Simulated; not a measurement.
**Starting-point dependence of the GW gap of MgO (Periclase)**

Aim: G0W0 for MgO (Periclase) on several starting functionals, at one mesh, band count and screening cutoff.

Main program and level: unnamed code; G0W0 on several functionals, plane waves, PAW.

The database entry behind the starting cell differs from later determinations by our own check (about 0.1 % long), so it need not match the best structure at ambient conditions.

In doubt: masses and optical values from hybrid runs of this build are listed as unsure (step 4), which bears on the screening that GW takes from such a start.

### 1. The structure

Symmetry: Fm-3m, No. 225, cubic system. The conventional cell has a = 4.217 Å, b = 4.217 Å, c = 4.217 Å, α = 90.00°, β = 90.00°, γ = 90.00°. Mg has 6 O at 2.11 Å nearest. Nearest to O lie 6 Mg at 2.11 Å. Farther neighbours and most contacts between anions are not listed.

The cell and positions come from the Crystallography Open Database and are kept as given unless a step says otherwise. The default PAW set here is soft_2. Its files were made with PBE.

### 2. G0W0 on LDA

Now the one-shot GW correction: screening in the RPA, then the self-energy of the levels asked for.

This step: G0W0 on LDA, plane waves, PAW.

The input, input.yaml:

```yaml
crystal:
  lattice:
    - [0.0, 2.1085, 2.1085]
    - [2.1085, 0.0, 2.1085]
    - [2.1085, 2.1085, 0.0]
  atoms:
    - { symbol: Mg, position: [0.0, 0.0, 0.0] }
    - { symbol: O, position: [0.5, 0.5, 0.5] }
kpoints:
  mp_grid: { grid: [6, 6, 6] }
hamiltonian:
  xc: lda
scf:
  occupations: { method: fixed }
gw:
  n_empty_bands: 55
  ecut_chi: 120
  qp_bands: [v2, c2]
  qp_kpoints: band_edges
  screening: { model: contour_deformation }
```

Started as:

```sh
$ dft run input.yaml --threads 3 --pin off --max-ram 92160MiB --backend cuda --events-out ev --progress --plain --runs-dir out --devices 1 --max-vram 13GiB  # rebuilt from the run's record
```

Numbers of over 12 decimals in the logs are rounded to 6 here.

Log:

```text
GPUs: using 1 of 1 available (devices: 1).
Engine: dft, x86_64-unknown-linux-gnu
Pseudopotentials: kind: paw
Pseudopotential: Mg, paw, valence charge 10, recommended cutoff 420 eV (normal), Mg.paw
Pseudopotential: O, paw, valence charge 6, recommended cutoff 420 eV (normal), O.paw
Functional definition: SPW92
  exchange = slater_x
  correlation = pw_c
device memory: the entry about to start is reckoned to put 0.4 GiB on a device that reports 37.4 GiB free (of which the cap on the GPU budget leaves the run 13.0 GiB)
GPU FFT provider: cuFFT
GPU libraries: cuBLAS 13.8.2, cuFFT 12.4.0, cuSOLVER 12.3.4
Crystal: 2 atoms, lattice volume = 18.748 Å³
Basis set: ecut = 420 eV, 339 PW (Γ)
Bands: 12, of which v1, the nominal top of the filled ones, is band 8 counted from 1 (7 counted from 0)
Symmetry: 48 space group operations
Space group: Fm-3m (ITA 225), of the structure as read, at distance tolerance 2.7e-5 Å
k-points: 16 of 216
Non-local potential: Mg, projectors of the file, l = 0: 3, l = 1: 2, l = 2: 1
Non-local potential: O, projectors of the file, l = 0: 2, l = 1: 2, l = 2: 1
PAW form: soft (Blöchl's): semilocal exchange-correlation on the pseudo side does not see the compensation charge
PAW frozen core: Mg, regenerated for the run's functional, and the local potential with it (the file was generated under x = pbe(κ = 0.804, μ = 0.219515), c = pbe(β = 0.066725))
PAW frozen core: O, regenerated for the run's functional, and the local potential with it (the file was generated under x = pbe(κ = 0.804, μ = 0.219515), c = pbe(β = 0.066725))
PAW one-centre angular grid: Mg, 110 points (default); XC on 64 Gauss nodes
PAW one-centre angular grid: O, 110 points (default); XC on 64 Gauss nodes
Initial density: superposition of atomic densities (neutral atoms: chi_scale 0, normalization atom), corrected by the library's trained network
Initial wavefunctions: pseudopotential atomic-orbital guess
GPU buffer pool allocated for 8000 grid points (all kernels)
GPU transforms: local potential and band sums: pruned to the plane-wave sphere, on 20×20×20
Functional: x = slater, c = lda
SCF iter   1: F=—  HF=-2460.065929 eV  |F-HF|=—  |Δ(HF+E_count)|=         —  Δρ=1.72e-2  dr2=4.45e-2  ethr=1.77e-3  ⟨swp⟩=4.0  Hψ=1046  notcnv=0  defer=11
preconditioner: auto → none  [insulator: Δε(μ)=4.471 eV  Ē_g=18.074 eV  n_scr=8 (ndim 8)  ℏωp=24.3 eV  f_vac=0.000  ε∞_Penn≈2.8]
SCF iter   2: F=—  HF=-2460.052159 eV  |F-HF|=—  |Δ(HF+E_count)|=   1.38e-2  Δρ=8.94e-3  dr2=8.06e-3  ethr=2.78e-4  ⟨swp⟩=2.3  Hψ=397  notcnv=0  defer=30
SCF iter   3: F=—  HF=-2460.049298 eV  |F-HF|=—  |Δ(HF+E_count)|=   2.86e-3  Δρ=1.92e-3  dr2=3.80e-4  ethr=5.04e-5  ⟨swp⟩=2.0  Hψ=279  notcnv=0  defer=30
SCF iter   4: F=—  HF=-2460.049071 eV  |F-HF|=—  |Δ(HF+E_count)|=   2.26e-4  Δρ=3.82e-4  dr2=1.26e-5  ethr=2.38e-6  ⟨swp⟩=2.0  Hψ=339  notcnv=0  defer=27
iter 5 did not close the SCF: its close was put off for the readings that it lacked (scf_convergence_deferred on its scf_iter line)
SCF iter   5: F=-2460.049065 eV  HF=-2460.049065 eV  |F-HF|=1.96e-8  |Δ(HF+E_count)|=   6.07e-6  Δρ=2.09e-5  dr2=5.06e-8  ethr=7.90e-8  ⟨swp⟩=2.2  Hψ=279  notcnv=0
SCF iter   6: F=-2460.049065 eV  HF=-2460.049065 eV  |F-HF|=1.38e-10  |Δ(HF+E_count)|=   1.91e-8  Δρ=2.75e-6  dr2=5.97e-10  ethr=3.16e-10  ⟨swp⟩=2.6  Hψ=784  notcnv=0
SCF 1 converged in 6 iterations: F = -2460.049065 eV  dr2 = 5.97e-10
  greatest PAW one-centre occupation: 1.000 electrons in one spin orbital (limit 2), on the Mg atom at site 0 (counted from 0), in its partial waves of l = 1
device memory: the entry about to start is reckoned to put 0.4 GiB on a device that reports 37.4 GiB free (of which the cap on the GPU budget leaves the run 13.0 GiB)
NSCF: frozen V_eff on 16 k-points, pencils in batches of 32, up to order 48
the band table was solved once the SCF had ended and its energy, with any forces and stress, was formed, with the checks that follow a solve (1092 applications of the Hamiltonian). They found nothing against the state; the energy, forces and stress were not computed again (output.eigenvalues in the input reference)
device memory: the entry about to start is reckoned to put 0.9 GiB on a device that reports 37.4 GiB free (of which the cap on the GPU budget leaves the run 13.0 GiB)
NSCF: frozen V_eff on 16 k-points
G₀W₀ screening: q 1/16
[... further progress lines ...]
device memory: the entry about to start is reckoned to put 0.2 GiB on a device that reports 37.2 GiB free (of which the cap on the GPU budget leaves the run 13.0 GiB)
NSCF: frozen V_eff on 1 k-points
device memory: the entry about to start is reckoned to put 0.2 GiB on a device that reports 37.2 GiB free (of which the cap on the GPU budget leaves the run 13.0 GiB)
NSCF: frozen V_eff on 1 k-points
SCF converged after 6 iterations
Free energy (F): -2460.049065 eV
Harris-Foulkes:  -2460.049065 eV  (|F-HF|=1.38e-10)
Internal energy: -2460.049065 eV  (E = F + TS)
E sigma→0 (E₀):  -2460.049065 eV
Fermi energy:    7.718100 eV
--- Per-component energies (eV) ---
  E_band       = -296.370302
  E_kinetic    = 254.519094
  E_local      = -1603.478813  (includes V_loc(G=0)·N_el)
  E_nonlocal   = 145.516731
  E_hartree    = 552.647940
  E_xc         = -103.599456
  E_vxc        = -133.710653  (∫ρ·V_xc dr)
  E_paw        = -418.047664  (= ΣΔE_a)
  E_vpaw       = -64.515634  (= ΣTr[D̂ρ^β])
  E_aug_tail   = 0.002578  (compensation charges beyond the density's cutoff)
  E_ewald      = -1287.856876
  E_core_change = 0.247401  (= ΣΔE_core)
  E_smearing   = -0.000000  (= −TS)
  E_closure    = -0.000000  (closes the sum)
  Σ components = -2460.049065   (vs F -2460.049065, Δ=0.00e0)
--- Band table (eV; the first three rows and the last of 16) ---
  k-point 0: bands = [... 4 lower, -9.2658, 7.7181, 7.7181, 7.7181, 12.3401, 23.2439, 23.2439, 23.2439]
  k-point 1: bands = [... 4 lower, -8.9638, 6.1950, 7.5417, 7.5417, 13.7483, 20.9451, 23.8033, 23.8033]
  k-point 2: bands = [... 4 lower, -8.2831, 4.0110, 7.2140, 7.2140, 15.2270, 19.8025, 23.9729, 23.9729]
  k-point 15: bands = [... 4 lower, -7.6102, 4.1400, 5.4599, 6.0258, 18.0648, 18.8182, 19.9660, 23.8895]
--- G₀W₀: contour deformation, 6 samples at zero and on the imaginary axis and 3 off it, 216 q-points, 55 empty bands' worth ---
  eigenvalues of the whole cell's RPA ε∞ on this k-mesh (on a slab, of 1 + 4πα/V) = 3.1436, 3.1436, 3.1436; static W/v taken at q = 0 is 0.318102
  bands read: the sum over 63 bands ends inside a degenerate multiplet in 2 slots, whose members it reads at an even weight; the widest, k=0: bands 63 to 65 (counted from 1) at 1/3 each
  gw.qp_kpoints: band_edges: 8 of 16 stored k-points solved, in 1 pass; an edge of the gap read off the rows below is read off those points alone
    valence top: of the k-points left out ik 7 came nearest to being solved in a further pass, in band 8 (counted from 1, as in the quasiparticle table): it holds the edge there only if its correction is more favourable than any solved in that band by at least 0.658 eV; those differ by 0.216 eV
    conduction bottom: of the k-points left out ik 5 came nearest to being solved in a further pass, in band 9 (counted from 1, as in the quasiparticle table): it holds the edge there only if its correction is more favourable than any solved in that band by at least 3.468 eV; those differ by 0.511 eV
    ik  band        ε_KS         Σx   Σc(E_QP)       V_xc       Z   E_QP_lin       E_QP  E_QP is
     0     7      7.7181   -26.3640     4.2749   -21.0356  0.7886     6.6545     6.6647  root
     0     8      7.7181   -26.3640     4.2749   -21.0356  0.7886     6.6545     6.6647  root
     0     9     12.3401   -10.2720    -3.7145   -15.3505  0.8442    13.7152    13.7042  root
     0    10     23.2439    -3.7044    -4.9949   -10.2837  0.8329    24.8583    24.8283  root
     1     7      7.5417   -26.1800     4.3066   -20.7914  0.7879     6.4487     6.4598  root
     1     8      7.5417   -26.1800     4.3066   -20.7914  0.7879     6.4487     6.4598  root
     1     9     13.7483   -11.1048    -3.7316   -16.3434  0.8349    15.2701    15.2553  root
     1    10     20.9451    -4.6233    -4.9127   -11.0710  0.8289    22.5051    22.4800  root
     2     7      7.2140   -25.8663     4.3691   -20.3628  0.7866     6.0669     6.0796  root
     2     8      7.2140   -25.8663     4.3691   -20.3628  0.7866     6.0669     6.0796  root
     2     9     15.2270    -8.7847    -4.1436   -14.4529  0.8390    16.7688    16.7515  root
     2    10     19.8025    -8.4410    -4.9976   -15.3356  0.8086    21.7413    21.6995  root
     3     7      7.0599   -25.7304     4.3983   -20.1749  0.7859     5.8893     5.9028  root
     3     8      7.0599   -25.7304     4.3983   -20.1749  0.7859     5.8893     5.9028  root
     3     9     15.4428    -7.1575    -4.2106   -12.7834  0.8468    16.8727    16.8581  root
     3    10     20.0723   -10.7902    -5.2940   -18.2531  0.7905    22.3068    22.2411  root
     4     7      7.3266   -25.9995     4.3265   -20.5530  0.7876     6.1945     6.2066  root
     4     8      7.3266   -25.9995     4.3265   -20.5530  0.7876     6.1945     6.2066  root
     4     9     14.2248   -11.4540    -3.7745   -16.8074  0.8311    15.8209    15.8038  root
     4    10     20.2003    -3.5336    -4.7518    -9.6882  0.8406    21.6232    21.6030  root
     8     7      6.7706   -25.3133     4.3478   -19.7652  0.7866     5.5555     5.5703  root
     8     8      7.3982   -26.0255     4.3424   -20.5795  0.7871     6.2829     6.2947  root
     8     9     15.2611   -10.9895    -4.0350   -16.6983  0.8276    16.9565    16.9348  root
     8    10     19.7069    -5.4279    -4.7552   -11.7478  0.8306    21.2973    21.2717  root
     9     7      6.6549   -25.5427     4.4354   -19.8808  0.7852     5.4127     5.4285  root
     9     8      6.6549   -25.5427     4.4354   -19.8808  0.7852     5.4127     5.4285  root
     9     9     16.8013   -10.1473    -4.4276   -16.4020  0.8268    18.6580    18.6283  root
     9    10     17.5429    -3.7984    -4.4187    -9.5594  0.8520    18.8992    18.8852  root
    12     7      6.3611   -25.3967     4.4863   -19.6411  0.7840     5.0745     5.0919  root
    12     8      6.3611   -25.3967     4.4863   -19.6411  0.7840     5.0745     5.0919  root
    12     9     16.6360    -3.9208    -4.2968    -9.5338  0.8551    17.9647    17.9522  root
    12    10     17.3865    -7.4123    -4.5619   -13.7051  0.8508    19.1404    19.1174  root
```

Elapsed: 9.5 s, on 1 × NVIDIA H100 80GB HBM3 (shared by 6 runs) with 3 threads of AMD EPYC 7R13 (Zen 3), shared host; peak memory 0.96 GiB.

Reading the cycles: dr2 is the Hartree energy of the density residual (eV), the measure of convergence; HF is the Harris–Foulkes estimate of the energy, which meets the free energy F at convergence.

This step gave:

```yaml
bands_summed: 63
rpa_eps_infinity_on_this_mesh_eigenvalues: 3.144, 3.144, 3.144
plane_waves_in_the_screening_matrix: 59
q_points_in_the_mesh: 216
g0w0_gap_on_the_mesh: 7.039 eV
k_of_the_valence_top: 0, 0, 0
k_of_the_conduction_bottom: 0, 0, 0
starting_gap_on_the_mesh: 4.622 eV
z_at_the_valence_top: 0.7886
z_at_the_conduction_bottom: 0.8442
least_direct_g0w0_gap_on_the_computed_points: 7.039 eV
```

The gap on the mesh goes from 4.62 eV to 7.04 eV, a correction of +2.42 eV. Between the two edge states, bare exchange in place of the xc potential would open the gap by 10.41 eV, and correlation takes back 7.99 eV.

### 3. G0W0 on PBE

One-shot GW remembers its start. Another functional's orbitals and levels show by how much.

This step: G0W0 on PBE, plane waves, PAW.

Changes to input.yaml since step 2:

```diff
@@ -11,3 +11,3 @@
 hamiltonian:
-  xc: lda
+  xc: pbe
 scf:
```

Log:

```text
GPUs: using 1 of 1 available (devices: 1).
[...]
GPU FFT provider: cuFFT
GPU libraries: cuBLAS 13.8.2, cuFFT 12.4.0, cuSOLVER 12.3.4
Crystal: 2 atoms, lattice volume = 18.748 Å³
Basis set: ecut = 420 eV, 339 PW (Γ)
Bands: 12, of which v1, the nominal top of the filled ones, is band 8 counted from 1 (7 counted from 0)
[... 1 set-up line as in the run before ...]
[...]
k-points: 16 of 216
[...]
GPU buffer pool allocated for 8000 grid points (all kernels)
[...]
SCF iter   1: F=—  HF=-2494.132036 eV  |F-HF|=—  |Δ(HF+E_count)|=         —  Δρ=5.55e-4  dr2=6.30e-6  ethr=1.77e-3  ⟨swp⟩=4.0  Hψ=1041  notcnv=0  defer=11
[...]
SCF iter   6: F=-2494.132437 eV  HF=-2494.132437 eV  |F-HF|=6.32e-11  |Δ(HF+E_count)|=   1.10e-8  Δρ=1.20e-6  dr2=8.55e-11  ethr=1.56e-10  ⟨swp⟩=3.8  Hψ=832  notcnv=0
SCF 1 converged in 6 iterations: F = -2494.132437 eV  dr2 = 8.55e-11
[...]
NSCF: frozen V_eff on 16 k-points, pencils in batches of 32, up to order 48
[...]
NSCF: frozen V_eff on 16 k-points
G₀W₀ screening: q 1/16
[... further progress lines ...]
[...]
SCF converged after 6 iterations
Free energy (F): -2494.132437 eV
[...]
Internal energy: -2494.132437 eV  (E = F + TS)
E sigma→0 (E₀):  -2494.132437 eV
Fermi energy:    8.092087 eV
[...]
--- Band table (eV; the first three rows and the last of 16) ---
  k-point 0: bands = [... 4 lower, -9.1424, 8.0921, 8.0921, 8.0921, 12.8009, 23.8929, 23.8929, 23.8929]
  k-point 1: bands = [... 4 lower, -8.8526, 6.5895, 7.9194, 7.9194, 14.2224, 21.5566, 24.4591, 24.4591]
  k-point 2: bands = [... 4 lower, -8.2037, 4.4427, 7.5973, 7.5973, 15.7494, 20.3929, 24.6654, 24.6654]
  k-point 15: bands = [... 4 lower, -7.5676, 4.5748, 5.8768, 6.4356, 18.6455, 19.4832, 20.5487, 24.5656]
[...]
0     7      8.0921   -26.4287     4.3082   -20.9096  0.7909     6.8676     6.8812  root
     0     8      8.0921   -26.4287     4.3082   -20.9096  0.7909     6.8676     6.8812  root
     0     9     12.8009   -10.0317    -3.6437   -14.7718  0.8470    13.9041    13.8973  root
     0    10     23.8929    -3.6770    -4.8190    -9.5584  0.8354    24.9676    24.9553  root
     1     7      7.9194   -26.2498     4.3413   -20.6620  0.7902     6.6582     6.6729  root
     1     8      7.9194   -26.2498     4.3413   -20.6620  0.7902     6.6582     6.6729  root
     1     9     14.2224   -10.9048    -3.6505   -15.8041  0.8378    15.4809    15.4712  root
     1    10     21.5566    -4.5360    -4.7578   -10.3646  0.8310    22.6394    22.6274  root
[...]
12     7      6.7586   -25.4740     4.5270   -19.4822  0.7862     5.2705     5.2938  root
    12     8      6.7586   -25.4740     4.5270   -19.4822  0.7862     5.2705     5.2938  root
    12     9     17.2342    -3.8722    -4.1717    -8.8663  0.8567    18.0613    18.0567  root
    12    10     18.0452    -7.2596    -4.4345   -12.9721  0.8529    19.3350    19.3232  root
```

Wall time 8.6 s (1 × NVIDIA H100 80GB HBM3 (shared by 6 runs) with 3 threads); peak memory 0.97 GiB.

This step gave:

```yaml
bands_summed: 63
rpa_eps_infinity_on_this_mesh_eigenvalues: 3.068, 3.068, 3.068
plane_waves_in_the_screening_matrix: 59
q_points_in_the_mesh: 216
g0w0_gap_on_the_mesh: 7.016 eV
k_of_the_valence_top: 0, 0, 0
k_of_the_conduction_bottom: 0, 0, 0
starting_gap_on_the_mesh: 4.709 eV
z_at_the_valence_top: 0.7909
z_at_the_conduction_bottom: 0.8470
least_direct_g0w0_gap_on_the_computed_points: 7.016 eV
```

Against the run with 6×6×6 mesh, 55 empty bands, screening to 120 eV on LDA, the gap moves by −0.02 eV, while the start moved by +0.09 eV.

### 4. G0W0 on HSE06

This step: G0W0 on HSE06, plane waves, PAW.

Changes to input.yaml since step 3:

```diff
@@ -11,3 +11,3 @@
 hamiltonian:
-  xc: pbe
+  xc: hse06
 scf:
```

Log:

```text
GPUs: using 1 of 1 available (devices: 1).
[...]
davidson cushion auto → on  (no smearing: the cushion is to keep the highest requested band from converging to the state above it; pin scf.eigensolver.cushion to override)
[...]
GPU FFT provider: cuFFT
GPU libraries: cuBLAS 13.8.2, cuFFT 12.4.0, cuSOLVER 12.3.4
Crystal: 2 atoms, lattice volume = 18.748 Å³
Basis set: ecut = 420 eV, 339 PW (Γ)
[...]
1     9     14.7473   -10.2895    -3.5101   -14.8628  0.8624    15.8155    15.8105  root
     1    10     22.2350    -4.3892    -4.3626    -9.5566  0.8585    23.0442    23.0397  root
[...]
12     7      5.3870   -25.4760     3.9843   -20.8456  0.8167     4.7379     4.7409  root
    12     8      5.3870   -25.4760     3.9843   -20.8456  0.8167     4.7379     4.7409  root
    12     9     17.7052    -3.7715    -3.8960    -8.3507  0.8779    18.3905    18.3883  root
    12    10     18.7323    -7.0193    -4.1083   -12.1150  0.8746    19.7244    19.7196  root
[key lines of the parts left out:]
Free energy (F): -2494.347641 eV
Fermi energy:    6.840203 eV
```

Elapsed: 14 s, on 1 × NVIDIA H100 80GB HBM3 (shared by 6 runs) with 3 threads; peak memory 1.1 GiB; 19 s of CPU time.

Numbers from this step:

* bands summed: 63
* RPA ε∞ on this mesh (eigenvalues): 2.646, 2.646, 2.646
* plane waves in the screening matrix: 59
* G0W0 gap on the mesh: 7.866 eV
* k of the valence top: 0, 0, 0
* k of the conduction bottom: 0, 0, 0
* starting gap on the mesh: 6.446 eV
* least direct G0W0 gap on the computed points: 7.866 eV

Against the run with 6×6×6 mesh, 55 empty bands, screening to 120 eV on PBE, the gap moves by +0.85 eV, while the start moved by +1.74 eV.

### 5. Side by side

All on the 6×6×6 mesh with 55 empty bands and screening to 120 eV. Times are wall times on 1 × NVIDIA H100 80GB HBM3 (shared by 6 runs) with 3 threads of AMD EPYC 7R13 (Zen 3), shared host, good to a factor of about two.

| start | starting gap (eV) | shift (eV) | G0W0 gap (eV) | RPA ε∞ (harmonic mean) | Z (valence, conduction) | time |
| --- | --- | --- | --- | --- | --- | --- |
| LDA | 4.62 | +2.42 | 7.04 | 3.14 | 0.79, 0.84 | 9.5 s |
| PBE | 4.71 | +2.31 | 7.02 | 3.07 | 0.79, 0.85 | 8.6 s |
| HSE06 | 6.45 | +1.42 | 7.87 | 2.65 | 0.82, 0.87 | 14 s |

The parts of the quasiparticle energy at the two band edges (eV; QP = start + Σx + Σc − Vxc):

| run | edge | start | Σx | Σc | Vxc | Z | QP |
| --- | --- | --- | --- | --- | --- | --- | --- |
| LDA | valence top | 7.72 | -26.36 | 4.27 | -21.04 | 0.79 | 6.66 |
| LDA | conduction bottom | 12.34 | -10.27 | -3.71 | -15.35 | 0.84 | 13.70 |
| PBE | valence top | 8.09 | -26.43 | 4.31 | -20.91 | 0.79 | 6.88 |
| PBE | conduction bottom | 12.80 | -10.03 | -3.64 | -14.77 | 0.85 | 13.90 |
| HSE06 | valence top | 6.84 | -26.42 | 3.84 | -22.11 | 0.82 | 6.37 |
| HSE06 | conduction bottom | 13.29 | -9.59 | -3.50 | -14.04 | 0.87 | 14.24 |

For a hybrid start, Vxc holds its share of exact exchange.

### 6. Outcome

| Quantity | Value |
| --- | --- |
| G0W0@LDA | 7.04 eV (start 4.62 eV) |
| G0W0@PBE | 7.02 eV (start 4.71 eV) |
| G0W0@HSE06 | 7.87 eV (start 6.45 eV) |
| known limits | not at the basis limit |

The starting gaps span 1.82 eV and the G0W0 gaps 0.85 eV. Between LDA and HSE06, 0.83 eV of the 1.82 eV survives, 45 %. The order is not kept throughout: PBE starts 0.09 eV above LDA and ends 0.02 eV below it, so orbitals matter beside the gap. HSE06 screens less than LDA (ε∞ 2.65 against 3.14). Of the 0.83 eV by which its G0W0 gap is higher, the correlation part gives +0.65 eV, and exchange with the one-particle terms, which follow the orbitals, +0.17 eV. The smallest correction, +1.42 eV, is on HSE06, the start nearest to reproducing itself. Bands and cutoff are finite, so the gap is not at the basis limit. The miss can reach some tenths of an eV and take either sign; the mesh is an error of its own.

[Paths, hosts, dates, memory and timing lines, banners, echoed tables and standing remarks are left out of the program output.]

[Logs are printed without paths, hosts, clocks, repeated set-up lines and the standing remarks that a program may print on its own settings, such as how far it seeks lower states.]

[Runs of the session that timed out or met a known fault of the program may be left out.]

[Cells called generated may have been cut or substituted from an entry of the Crystallography Open Database or the Materials Project.]

[Hosts, paths, dates, database ids (printed as entryN), source tags and the programs' standing remarks are cut or masked in the printed files.]
